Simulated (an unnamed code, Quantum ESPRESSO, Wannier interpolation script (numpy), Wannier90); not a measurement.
# Berry curvature and Hall response of FeCo, part 2 of 4

Aim: the intrinsic anomalous Hall and Nernst conductivities of FeCo, and how far they are converged.

Quantum ESPRESSO and Wannier90; PBEsol, plane waves, spinors with spin–orbit coupling; Wannier interpolation.

So far. Step 2 (The state with spin–orbit coupling): The run ends ferromagnetic, in the typed pattern.

**7. Check of the interpolation**

Level of this step: PBEsol plane-wave DFT on spinors with spin-orbit coupling, PseudoDojo norm-conserving fully relativistic potentials; Wannier interpolation (Wannier90).

Before any sum the model is held against the path.

Contents of w.win:

```
(the same file with)
geninterp = true
```

Command:

```bash
> OMP_NUM_THREADS=1 postw90.x w > geninterp.out
```

Output:

```text
[excerpt: banners, tables of k-points and intermediate centres left out]
                                    SYSTEM
                                    ------
                              Lattice Vectors (Ang)
                    a_1     1.416725  -2.007249   0.000000
                    a_2     1.416725   2.007249   0.000000
                    a_3     0.000000   0.000000   3.994520
                   Unit Cell Volume:      22.71859  (Ang^3)
                        Reciprocal-Space Vectors (Ang^-1)
                    b_1     2.217503  -1.565124   0.000000
                    b_2     2.217503   1.565124  -0.000000
                    b_3    -0.000000   0.000000   1.572951
 *----------------------------------------------------------------------------*
 |   Site       Fractional Coordinate          Cartesian Coordinate (Ang)     |
 +----------------------------------------------------------------------------+
 | fe   1   0.50000   0.50000   0.50000   |    1.41673   0.00000   1.99726    |
 | co   1   0.00000   0.00000   0.00000   |    0.00000   0.00000   0.00000    |
 *----------------------------------------------------------------------------*
 *-------------------------------- POSTW90 -----------------------------------*
 |  Number of Wannier Functions               :                36             |
 |  Number of electrons per state             :                 1             |
 |  Scissor shift applied to conduction bands :             0.000             |
 |  Number of valence bands                   :       not defined             |
 |  Fermi energy (eV)                         :             0.000             |
 |  Output verbosity (1=low, 5=high)          :                 1             |
 |  Timing Level (1=low, 5=high)              :                 1             |
[... cut ...]
 *----------------------------------------------------------------------------*
 *------------------------Generic Band Interpolation--------------------------*
 |  Compute Properties at given k-points      :                 T             |
 |  Calculate band gradients                  :                 F             |
 |  Write data into a single file             :                 T             |
 *----------------------------------------------------------------------------*
 *---------------------------------- K-MESH ----------------------------------*
 +----------------------------------------------------------------------------+
 |                    Distance to Nearest-Neighbour Shells                    |
 |                    ------------------------------------                    |
 |          Shell             Distance (Ang^-1)          Multiplicity         |
 |          -----             -----------------          ------------         |
 +----------------------------------------------------------------------------+
 | The b-vectors are chosen automatically                                     |
 | The following shells are used:                       1,  2,  3             |
 +----------------------------------------------------------------------------+
 |                        Shell   # Nearest-Neighbours                        |
 |                        -----   --------------------                        |
 |                          1               2                                 |
 |                          2               4                                 |
 |                          3               2                                 |
 +----------------------------------------------------------------------------+
 | Completeness relation is fully satisfied [Eq. (B1), PRB 56, 12847 (1997)]  |
 +----------------------------------------------------------------------------+
 |                  b_k Vectors (Ang^-1) and Weights (Ang^2)                  |
 |                  ----------------------------------------                  |
 |            No.         b_k(x)      b_k(y)      b_k(z)        w_b           |
 |            ---        --------------------------------     --------        |
 +----------------------------------------------------------------------------+
 |                           b_k Directions (Ang^-1)                          |
 |                           -----------------------                          |
 |            No.           x           y           z                         |
 |            ---        --------------------------------                     |
 +----------------------------------------------------------------------------+
 Reading restart information from file w.chk :
 written on   at 21:24:34 ... done
 *---------------------------------------------------------------------------*
 |                      Generic Band Interpolation routines                  |
 *---------------------------------------------------------------------------*
 |                                All done.                                  |
 *---------------------------------------------------------------------------*
 *===========================================================================*
 *===========================================================================*
 All done: postw90 exiting
```

Wannier model against the run's bands. Electronic bands along the path, in eV, zero at the Fermi level; # counts the bands kept:

```tsv
point	#14	#15	#16	#17	#18	#19	#20	#21
Γ	-1.07	-0.98	-0.79	-0.43	-0.09	0.01	0.37	0.37
halfway	-1.65	-1.40	-0.88	-0.56	0.19	0.55	0.66	1.01
Y	-0.28	-0.17	-0.08	0.73	1.05	1.17	1.72	1.74
halfway	-0.82	-0.79	0.76	1.13	1.18	1.37	1.40	1.64
C0	-1.52	-1.06	0.58	0.65	0.81	1.20	1.38	3.22
halfway	-1.65	-1.46	-1.23	0.02	0.50	1.24	1.28	1.68
Σ0	-1.52	-1.06	0.58	0.65	0.81	1.20	1.38	3.22
halfway	-1.61	-1.22	-0.81	-0.77	-0.66	-0.18	0.63	1.34
Γ	-1.07	-0.98	-0.79	-0.43	-0.09	0.01	0.37	0.37
halfway	-1.59	-1.26	-0.95	-0.89	-0.77	-0.76	0.23	0.37
Z	-1.77	-1.61	-1.59	-1.14	-0.84	-0.28	-0.02	0.36
```

The same for DFT:

```tsv
point	#14	#15	#16	#17	#18	#19	#20	#21
Γ	-1.07	-0.98	-0.79	-0.43	-0.09	0.01	0.37	0.37
Y	-0.28	-0.17	-0.08	0.73	1.05	1.17	1.72	1.74
C0	-1.51	-1.06	0.60	0.65	0.81	1.19	1.39	3.26
Σ0	-1.51	-1.06	0.60	0.65	0.81	1.19	1.39	3.26
Γ	-1.07	-0.98	-0.79	-0.43	-0.09	0.01	0.37	0.37
Z	-1.77	-1.61	-1.59	-1.14	-0.84	-0.28	-0.02	0.36
```

Numbers from this step:

```yaml
miss_along_the_path_near_the_fermi_energy_r_m_s: 0.013 eV
miss_along_the_path_near_the_fermi_energy_largest: 0.1052 eV
```

**8. Hall conductivity by postw90**

postw90 sums the same curvature point by point at zero temperature, here on a coarse mesh as a check of size and sign.

Contents of w.win:

```
(the same file with)
berry = true
berry_task = ahc
berry_kmesh = 14 14 8
berry_curv_adpt_kmesh = 3
berry_curv_adpt_kmesh_thresh = 50
fermi_energy_min = 17.5838
fermi_energy_max = 19.5838
fermi_energy_step = 0.1
```

Command:

```bash
> OMP_NUM_THREADS=1 mpirun -n 2 postw90.x w > ahc.out
```

Output:

```text
[excerpt: banners, tables of k-points and intermediate centres left out]
                                    SYSTEM
                                    ------
                              Lattice Vectors (Ang)
                    a_1     1.416725  -2.007249   0.000000
                    a_2     1.416725   2.007249   0.000000
                    a_3     0.000000   0.000000   3.994520
                   Unit Cell Volume:      22.71859  (Ang^3)
                        Reciprocal-Space Vectors (Ang^-1)
                    b_1     2.217503  -1.565124   0.000000
                    b_2     2.217503   1.565124  -0.000000
                    b_3    -0.000000   0.000000   1.572951
 *----------------------------------------------------------------------------*
 |   Site       Fractional Coordinate          Cartesian Coordinate (Ang)     |
 +----------------------------------------------------------------------------+
 | fe   1   0.50000   0.50000   0.50000   |    1.41673   0.00000   1.99726    |
 | co   1   0.00000   0.00000   0.00000   |    0.00000   0.00000   0.00000    |
 *----------------------------------------------------------------------------*
 *-------------------------------- POSTW90 -----------------------------------*
 |  Number of Wannier Functions               :                36             |
 |  Number of electrons per state             :                 1             |
 |  Scissor shift applied to conduction bands :             0.000             |
 |  Number of valence bands                   :       not defined             |
 |  Fermi energy     :      21 steps from   17.584 to   19.584 eV             |
 |  Output verbosity (1=low, 5=high)          :                 1             |
 |  Timing Level (1=low, 5=high)              :                 1             |
[... cut ...]
 ==========     0.0000    -0.0000  -380.1152
 Fermi energy (ev):   18.5838
  Points triggering refinement:    0( 0.00%)
 AHC (S/cm)       x          y          z
 ==========     0.0000     0.0000  -665.9901
 Fermi energy (ev):   18.6838
  Points triggering refinement:    0( 0.00%)
 AHC (S/cm)       x          y          z
 ==========     0.0000    -0.0000  -622.3017
 Fermi energy (ev):   18.7838
  Points triggering refinement:    2( 0.13%)
 AHC (S/cm)       x          y          z
 ==========    -0.0000    -0.0000  -319.2137
 Fermi energy (ev):   18.8838
  Points triggering refinement:    4( 0.26%)
 AHC (S/cm)       x          y          z
 ==========     0.0000    -0.0000  -410.3766
 Fermi energy (ev):   18.9838
  Points triggering refinement:    2( 0.13%)
 AHC (S/cm)       x          y          z
 ==========    -0.0000    -0.0000  -172.3079
 Fermi energy (ev):   19.0838
  Points triggering refinement:    0( 0.00%)
 AHC (S/cm)       x          y          z
 ==========    -0.0000     0.0000   -33.0555
 Fermi energy (ev):   19.1838
  Points triggering refinement:    0( 0.00%)
 AHC (S/cm)       x          y          z
 ==========    -0.0000     0.0000  -114.0118
 Fermi energy (ev):   19.2838
  Points triggering refinement:   14( 0.89%)
 AHC (S/cm)       x          y          z
 ==========     0.0000     0.0000  -345.0075
 Fermi energy (ev):   19.3838
  Points triggering refinement:    0( 0.00%)
 AHC (S/cm)       x          y          z
 ==========    -0.0000    -0.0000  -108.9383
 Fermi energy (ev):   19.4838
  Points triggering refinement:    0( 0.00%)
 AHC (S/cm)       x          y          z
 ==========     0.0000    -0.0000    59.7094
 Fermi energy (ev):   19.5838
  Points triggering refinement:    8( 0.51%)
 AHC (S/cm)       x          y          z
 ==========     0.0000     0.0000  -183.6255
 *===========================================================================*
 *===========================================================================*
 All done: postw90 exiting
```

T = 0 K, mesh [14, 14, 8]. Anomalous Hall conductivity, xy against shift of the Fermi energy, zero at the Fermi energy typed for the model:

```tsv
shift of the Fermi energy (eV)	anomalous Hall conductivity, xy (S/cm)
-1.000	-403
-0.900	-292
-0.800	-448
-0.700	-458
-0.600	-888
-0.500	-474
-0.400	-558
-0.300	-509
-0.200	-349
-0.100	-380
0.000	-666
0.100	-622
0.200	-319
0.300	-410
0.400	-172
0.500	-33.1
0.600	-114
0.700	-345
0.800	-109
0.900	59.7
1.000	-184
```

The scan is centred on the Fermi energy typed for the model. At zero temperature and on this coarse mesh it is a rough check: at zero shift it gives (0, 0, -666) S/cm, and the dense sum at 300 K, made further on, gives (0, 0, -835) at a Fermi energy moved by -32 meV.

(Part 2 of 4 ends here.)

[Logs and program files are shortened in this print: banners, set-up blocks, solver, clock and traceback lines can be left out without a mark of their own.]

[Logs are printed without paths, hosts, clocks, repeated set-up lines and the standing remarks that a program may print on its own settings, such as how far it seeks lower states.]

[Hosts, paths, dates, database ids (printed as entryN), source tags and the programs' standing remarks are cut or masked in the printed files.]

[Where a cell is said to come from a database of computed structures, the database is the Materials Project.]

[Lattice constants of own cells that a recipe calls measured were typed without a cited source.]

[This study's Quantum ESPRESSO runs used version 7.5.]
